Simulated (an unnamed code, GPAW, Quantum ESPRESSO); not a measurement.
# HfB2: valence-band photoemission, part 3 of 3

What would valence photoemission of HfB2 look like, and what sets its shape?

unnamed code, Quantum ESPRESSO 7.5 and GPAW 26.7.0; DFT, PBE, plane-wave PAW, default files, scalar-relativistic (the session's first sound run).

So far. Step 6 (Quantum ESPRESSO: self-consistent run): The run ends at a pressure of 1.11 GPa. Step 9 (Quantum ESPRESSO: bands): Of the bands kept, 2 cross the Fermi level on this path.

## 10. The same cell in GPAW

This step: DFT, PBE, PAW datasets of GPAW, plane waves, scalar-relativistic (GPAW 26.7.0).

GPAW, with its own PAW datasets and plane waves, is a further check on the main run's cell.

run.py

```python
import json
import numpy as np
from ase import Atoms
from ase.parallel import paropen
from gpaw import GPAW, PW, FermiDirac, Mixer, MixerDif, setup_paths

atoms = Atoms(['Hf', 'B', 'B'],
              cell=[[3.14, 0.0, 0.0], [-1.57, 2.71932, 0.0], [0.0, 0.0, 3.48]],
              scaled_positions=[[0.0, 0.0, 0.0], [0.666667, 0.333333, 0.5], [0.333333, 0.666667, 0.5]],
              pbc=(True, True, True))
params = dict(mode=PW(500),
              xc='PBE',
              kpts={'size': (12, 12, 10), 'gamma': True},
              occupations=FermiDirac(0.05),
              nbands=-10,
              maxiter=200,
              txt='gs.txt')
atoms.calc = calc = GPAW(**params)
atoms.get_potential_energy()
ef = calc.get_fermi_level()
nk, ns = len(calc.get_ibz_k_points()), calc.get_number_of_spins()
out = dict(free=atoms.get_potential_energy(force_consistent=True), ef=ef, nel=calc.get_number_of_electrons(), cell=atoms.cell[:], frac=atoms.get_scaled_positions(wrap=False),
           eig=[[calc.get_eigenvalues(k, s) for k in range(nk)] for s in range(ns)], forces=atoms.get_forces(apply_constraint=False))
dense = calc.fixed_density(kpts={'size': (18, 18, 16), 'gamma': True}, txt='dos.txt')
out['eig_dense'] = [[dense.get_eigenvalues(k, s) for k in range(len(dense.get_ibz_k_points()))] for s in range(ns)]
dos = dense.dos(shift_fermi_level=False)
e = ef + np.arange(-30, 12, 0.05)
out['e'], out['dos'] = e - ef, dos.raw_dos(e, width=0.1)
kpts = [[0.0, 0.0, 0.0], [0.05, 0.0, 0.0], [0.1, 0.0, 0.0], [0.15, 0.0, 0.0], ..., [0.333333, 0.333333, 0.0]]  # list cut here
bands = calc.fixed_density(kpts=kpts, symmetry='off', txt='bands.txt', convergence={'bands': -2})
out['band_e'] = [[bands.get_eigenvalues(k, s) for k in range(len(kpts))] for s in range(ns)]
with paropen('out.json', 'w') as f:
    json.dump(out, f, default=lambda a: a.tolist())
```

The run is started by

```sh
> OMP_NUM_THREADS=1 mpirun -n 4 gpaw python run.py > run.log
```

This step gave:

```
free energy            : -23.94 eV
Fermi energy           : 12.81 eV
DOS at the Fermi level : 0.299 states/eV/cell
```

The electronic bands at the labelled points (eV, zero at the Fermi level; # counts the bands kept):

| point | #2 | #3 | #4 | #5 | #6 | #7 | #8 | #9 |
| --- | --- | --- | --- | --- | --- | --- | --- | --- |
| Γ | -3.14 | -3.04 | -3.04 | -2.93 | 3.87 | 3.87 | 4.50 | 4.50 |
| halfway | -5.73 | -3.72 | -3.23 | -2.40 | 1.96 | 3.16 | 3.61 | 3.79 |
| M | -9.21 | -4.27 | -3.58 | -3.01 | 1.99 | 2.58 | 5.42 | 5.56 |
| halfway | -9.02 | -5.73 | -3.88 | -0.90 | -0.71 | 3.24 | 4.80 | 5.97 |
| K | -8.44 | -7.88 | -2.73 | -2.73 | 1.59 | 1.59 | 3.30 | 9.24 |
| halfway | -5.95 | -4.38 | -3.78 | -1.46 | 1.44 | 1.45 | 4.27 | 6.00 |
| Γ | -3.14 | -3.04 | -3.04 | -2.93 | 3.87 | 3.87 | 4.50 | 4.50 |
| halfway | -6.28 | -2.44 | -2.44 | 0.00 | 1.24 | 1.24 | 2.80 | 2.80 |
| A | -8.49 | -1.33 | -1.33 | 0.17 | 0.17 | 0.85 | 0.85 | 2.08 |
| halfway | -6.75 | -5.23 | -3.98 | -1.88 | 2.61 | 2.70 | 3.06 | 4.31 |
| L | -7.66 | -5.11 | -4.84 | -2.84 | 3.88 | 4.01 | 6.08 | 7.03 |
| halfway | -8.14 | -5.43 | -4.21 | -3.03 | 4.20 | 5.24 | 6.35 | 6.64 |
| H | -9.28 | -5.66 | -3.31 | -3.31 | 4.34 | 5.30 | 6.77 | 6.77 |
| halfway | -6.21 | -5.78 | -4.52 | -2.28 | 2.85 | 3.73 | 3.76 | 4.42 |
| A | -8.49 | -1.33 | -1.33 | 0.17 | 0.17 | 0.85 | 0.85 | 2.08 |
| jump to L | -7.66 | -5.11 | -4.84 | -2.84 | 3.88 | 4.01 | 6.08 | 7.03 |
| halfway | -9.02 | -4.46 | -3.46 | -3.43 | 1.24 | 4.54 | 5.80 | 6.63 |
| M | -9.21 | -4.27 | -3.58 | -3.01 | 1.99 | 2.58 | 5.42 | 5.56 |
| jump to H | -9.28 | -5.66 | -3.31 | -3.31 | 4.34 | 5.30 | 6.77 | 6.77 |
| halfway | -8.88 | -6.89 | -3.13 | -3.13 | 3.75 | 3.75 | 3.95 | 7.10 |
| K | -8.44 | -7.88 | -2.73 | -2.73 | 1.59 | 1.59 | 3.30 | 9.24 |

The DOS has structure finer than the step of the table below, so its rows give means over 1 eV, whole bins alone (the curve runs from -15 to 7.9 eV). Peaks (eV: height): -3.9: 2.65, -3.0: 1.97, 4.3: 1.92, 4.9: 2.00, 6.2: 1.97, 6.8: 2.06, 7.2: 2.02.

The DOS by E, zero at the Fermi level; means over each step:

E (eV), DOS (states/eV/cell) and a bar:
```
      -14       0.03 
      -13       0.19 ###
      -12       0.39 ######
      -11       0.69 ###########
      -10       0.62 ##########
       -9       0.35 #####
       -8       0.65 ##########
       -7       0.65 ##########
       -6       0.84 #############
       -5       1.12 ##################
       -4       1.85 ##############################
       -3       1.38 ######################
       -2       0.81 #############
       -1       0.35 #####
        0       0.31 #####
        1       0.79 ############
        2       1.05 #################
        3       1.19 ###################
        4       1.54 #########################
        5       1.69 ###########################
        6       1.74 ############################
        7       1.80 #############################
```

## 11. GPAW with atomic orbitals

This step: DFT, PBE, PAW datasets of GPAW, numerical atomic orbitals (LCAO), scalar-relativistic (GPAW 26.7.0).

An atomic-orbital basis pays off in large cells; this run shows what it costs in accuracy.

Edit run.py of step 10 so:

```diff
@@ -10,3 +10,3 @@
               pbc=(True, True, True))
-params = dict(mode=PW(500),
+params = dict(mode='lcao',
               xc='PBE',
@@ -16,3 +16,5 @@
               maxiter=200,
-              txt='gs.txt')
+              txt='gs.txt',
+              basis='dzp',
+              h=0.2)
 atoms.calc = calc = GPAW(**params)
@@ -29,3 +31,3 @@
 kpts = [[0.0, 0.0, 0.0], [0.05, 0.0, 0.0], [0.1, 0.0, 0.0], [0.15, 0.0, 0.0], ..., [0.333333, 0.333333, 0.0]]  # list cut here
-bands = calc.fixed_density(kpts=kpts, symmetry='off', txt='bands.txt', convergence={'bands': -2})
+bands = calc.fixed_density(kpts=kpts, symmetry='off', txt='bands.txt')
 out['band_e'] = [[bands.get_eigenvalues(k, s) for k in range(len(kpts))] for s in range(ns)]
```

The run was cut off at its time limit.

## 12. Other settings

This step: DFT, PBE, plane-wave PAW, default files, scalar-relativistic; changed: scf.mixing.preconditioner = "resta", kpoints.mp_grid.grid = [15, 15, 12] (unnamed code).

Some settings are changed to see whether the read-outs move.

input.yaml

```yaml
crystal:
  lattice:
    - [3.14, 0.0, 0.0]
    - [-1.57, 2.7193197679, 0.0]
    - [0.0, 0.0, 3.48]
  atoms:
    - { symbol: Hf, position: [0.0, 0.0, 0.0] }
    - { symbol: B, position: [0.6666666667, 0.3333333333, 0.5] }
    - { symbol: B, position: [0.3333333333, 0.6666666667, 0.5] }
kpoints:
  mp_grid: { grid: [15, 15, 12] }
scf:
  occupations: { method: fermi_dirac, width: 0.05 }
  n_extra_bands: 10
  mixing: { preconditioner: resta }
hamiltonian:
  xc: pbe
  pseudopotentials: { kind: paw }
output:
  forces: true
  stress: true
  dos:
    projected: true
    de: 0.05
    e_range: [-30, 12]
    nscf_kmesh: { grid: [24, 24, 18] }
```

The run is started by

```sh
> dft run input.yaml --threads 4 --pin off --max-ram 8192MiB --backend cpu --events-out ev --progress --plain --runs-dir out
```

Run time: 4.2 s. Hardware: 4 threads; peak memory 0.54 GiB.

Numbers from this step:

```
free energy                                    : -16036.2153 eV
energy at zero smearing                        : -16036.2144 eV
smearing term TS                               : 0.001852 eV
Fermi energy                                   : 20.54 eV
pressure                                       : 1.348 GPa
share of occupied states in no projected shell : 0.0011 of the occupied states in the window
DOS at the Fermi level                         : 0.2639 states/eV/cell
```

The DOS has structure finer than the step of the table below, so its rows give means over 2 eV, whole bins alone (the curve runs from -15.3 to 11.9 eV). Peaks (eV: height): total -11.8: 112; Hf 4f -11.8: 112; B 2p -3.8: 1.93, -3.0: 1.09, 7.5: 0.600, 10.9: 0.649; Hf 5d -3.8: 0.911, -2.9: 0.648, 4.4: 1.15, 6.4: 0.863; B 2s -11.9: 0.394, -10.4: 0.325, 6.5: 0.313, 7.4: 0.393.

* holds the states left over by the projection beside any projected weight of its own. The DOS by E, zero at the Fermi level; means over each step; values in states/eV/cell:

| E (eV) | total | Hf 4f | B 2p | Hf 5d | B 2s | Hf 6s | Hf 6p* |
| --- | --- | --- | --- | --- | --- | --- | --- |
| -14 | 0.0448 | 0 | 0.00368 | 0.00108 | 0.0218 | 0.0176 | 5.3e-4 |
| -12 | 7.38 | 6.97 | 0.100 | 0.0443 | 0.199 | 0.0589 | 0.0161 |
| -10 | 0.571 | 0.0132 | 0.180 | 0.137 | 0.206 | 0.0196 | 0.0150 |
| -8 | 0.582 | 0.00592 | 0.295 | 0.109 | 0.141 | 0.0178 | 0.0137 |
| -6 | 0.846 | 0.00353 | 0.547 | 0.167 | 0.0734 | 0.0376 | 0.0167 |
| -4 | 1.56 | 0.00381 | 1.01 | 0.446 | 0.0357 | 0.0261 | 0.0346 |
| -2 | 0.894 | 0.00189 | 0.354 | 0.511 | 0.00504 | 0.00763 | 0.0141 |
| 0 | 0.339 | 7.0e-4 | 0.0926 | 0.237 | 0.00124 | 0.00246 | 0.00551 |
| 2 | 1.04 | 0.00165 | 0.283 | 0.661 | 0.0500 | 0.0136 | 0.0315 |
| 4 | 1.50 | 0.00110 | 0.302 | 0.981 | 0.114 | 0.0423 | 0.0631 |
| 6 | 1.73 | 9.4e-4 | 0.422 | 0.843 | 0.244 | 0.124 | 0.0952 |
| 8 | 1.61 | 6.4e-4 | 0.543 | 0.437 | 0.325 | 0.154 | 0.150 |
| 10 | 1.29 | 3.8e-4 | 0.472 | 0.201 | 0.218 | 0.147 | 0.255 |

This run's widths, added to any smearing of the DOS itself: Gaussian 0.3 eV, Lorentzian 0.2 eV plus 0.05 an eV of depth. Intensity against binding energy, zero at the Fermi level; values in % of the maximum within 13 eV:

| binding energy (eV) | 21.2 eV | 150 eV | 1486.7 eV | 5414.7 eV |
| --- | --- | --- | --- | --- |
| -1 | 1.68 | 0.111 | 0.122 | 0.184 |
| 0 | 10.3 | 0.147 | 0.241 | 0.682 |
| 1 | 34.6 | 0.222 | 0.549 | 2.06 |
| 2 | 64.1 | 0.326 | 0.890 | 3.56 |
| 3 | 86.2 | 0.467 | 0.973 | 3.77 |
| 4 | 91.5 | 0.595 | 1.00 | 3.66 |
| 5 | 53.3 | 0.610 | 0.765 | 2.18 |
| 6 | 35.4 | 0.710 | 0.779 | 1.72 |
| 7 | 28.2 | 0.962 | 0.987 | 1.77 |
| 8 | 25.8 | 1.45 | 1.44 | 2.14 |
| 9 | 16.1 | 2.38 | 2.36 | 2.84 |
| 10 | 22.6 | 5.52 | 5.51 | 6.32 |
| 11 | - | 23.6 | 23.5 | 24.2 |
| 12 | - | 83.8 | 83.8 | 83.8 |
| 13 | - | 11.1 | 11.1 | 11.3 |
| 14 | - | 3.48 | 3.47 | 3.55 |
| 15 | - | 1.66 | 1.66 | 1.69 |

Spectra as before, but with a recipe of its own (widths, and in some runs the light), which changes peak heights and what is resolved: Gaussian 0.3 eV, Lorentzian 0.2 eV plus 0.05 times the binding energy, unpolarised light, analyser at 54.7°, Fermi edge at 20 K; some photon energies differ too.

Side by side:

| quantity | this run | base run | difference |
| --- | --- | --- | --- |
| DOS at the Fermi level (states/eV/cell) | 0.2639 | 0.2638 | 1.0e-4 |

The free energy moves by 0.5 meV an atom against the base run, the DOS at the Fermi level from 0.26 to 0.26 states/eV.

## 13. One cell, several programs

Same cell, functional and SCF mesh; potentials, basis and cutoffs are each program's own. Levels count from each run's own zero.

| quantity | unnamed code | QE | GPAW |
| --- | --- | --- | --- |

## 14. Outcome

```json
{"least gap on the mesh and the path": "under 0.05 eV or none", "strongest listed peak within 13 eV of the zero, at 1486.7 eV": "11.8 eV binding, mostly Hf 4f", "strongest listed peak within 13 eV of the zero, at 21.2 eV": "3.8 eV binding, mostly B 2p", "Hf 5d centre of the filled part": "-4.42 eV (3.0 states an atom)", "Hf 4f centre of the filled part": "-11.78 eV (14.0 states an atom)", "PBE (5.2 s on 4 threads)": "no clear gap, highest Al Kα peak within 13 eV at 11.8 eV (Hf 4f)", "spin–orbit (43 s on 4 threads)": "no clear gap, highest Al Kα peak within 13 eV at 10.9 eV (Hf 4f)", "PBEsol (4.4 s on 4 threads)": "no clear gap, highest Al Kα peak within 13 eV at 11.8 eV (Hf 4f)", "LDA (4.3 s on 4 threads)": "no clear gap, highest Al Kα peak within 13 eV at 11.8 eV (Hf 4f)", "qe": "no clear gap, highest Al Kα peak within 13 eV at 2.8 eV (Hf 5d)", "other settings (4.2 s on 4 threads)": "no clear gap, highest Al Kα peak within 13 eV at 11.8 eV (Hf 4f)"}
```

What this shows: HfB2 is without a gap at the base level, and its valence spectrum changes with photon energy as the shells' cross sections do. At 21.2 eV the valence spectrum has its highest listed peaks within 10.4 eV at 3.0 eV (Hf 5d), 3.8 eV (B 2p), 6.3 eV (B 2p), 7.7 eV (B 2p) and 10.3 eV (mixed, Hf 5d leading). At 1486.7 eV the valence spectrum has its highest listed peak within 13 eV at 11.8 eV (Hf 4f). The shell named is the one with most of the intensity, cross sections included, not always the one with most states there. At 21.2 eV the area is led by B 2p (47 %), at 8047.8 eV by Hf 4f (75 %), a shell that the model's window at 21.2 eV leaves out. These are Kohn–Sham levels; self-energy shifts and satellites are missing. Semilocal functionals underbind filled localised shells, so the Hf 4f peak should lie deeper in a measurement, and spin–orbit coupling splits d and f lines of heavy atoms. Each run has its own recipe for the spectra (widths, photon energies, in some runs the light), so peak heights and places can differ between runs for that reason too.

[Logs are printed without paths, hosts, clocks, repeated set-up lines and the standing remarks that a program may print on its own settings, such as how far it seeks lower states.]

[Hosts, paths, dates, database ids (printed as entryN), source tags and the programs' standing remarks are cut or masked in the printed files.]

[Maps of the electrostatic potential energy from the unnamed code leave out the sawtooth potential of an applied field or a dipole correction, so their vacuum need not be flat; work functions include it.]

[Peak lists hold at most the 14 tallest peaks of each spectrum; further lines can be left out.]
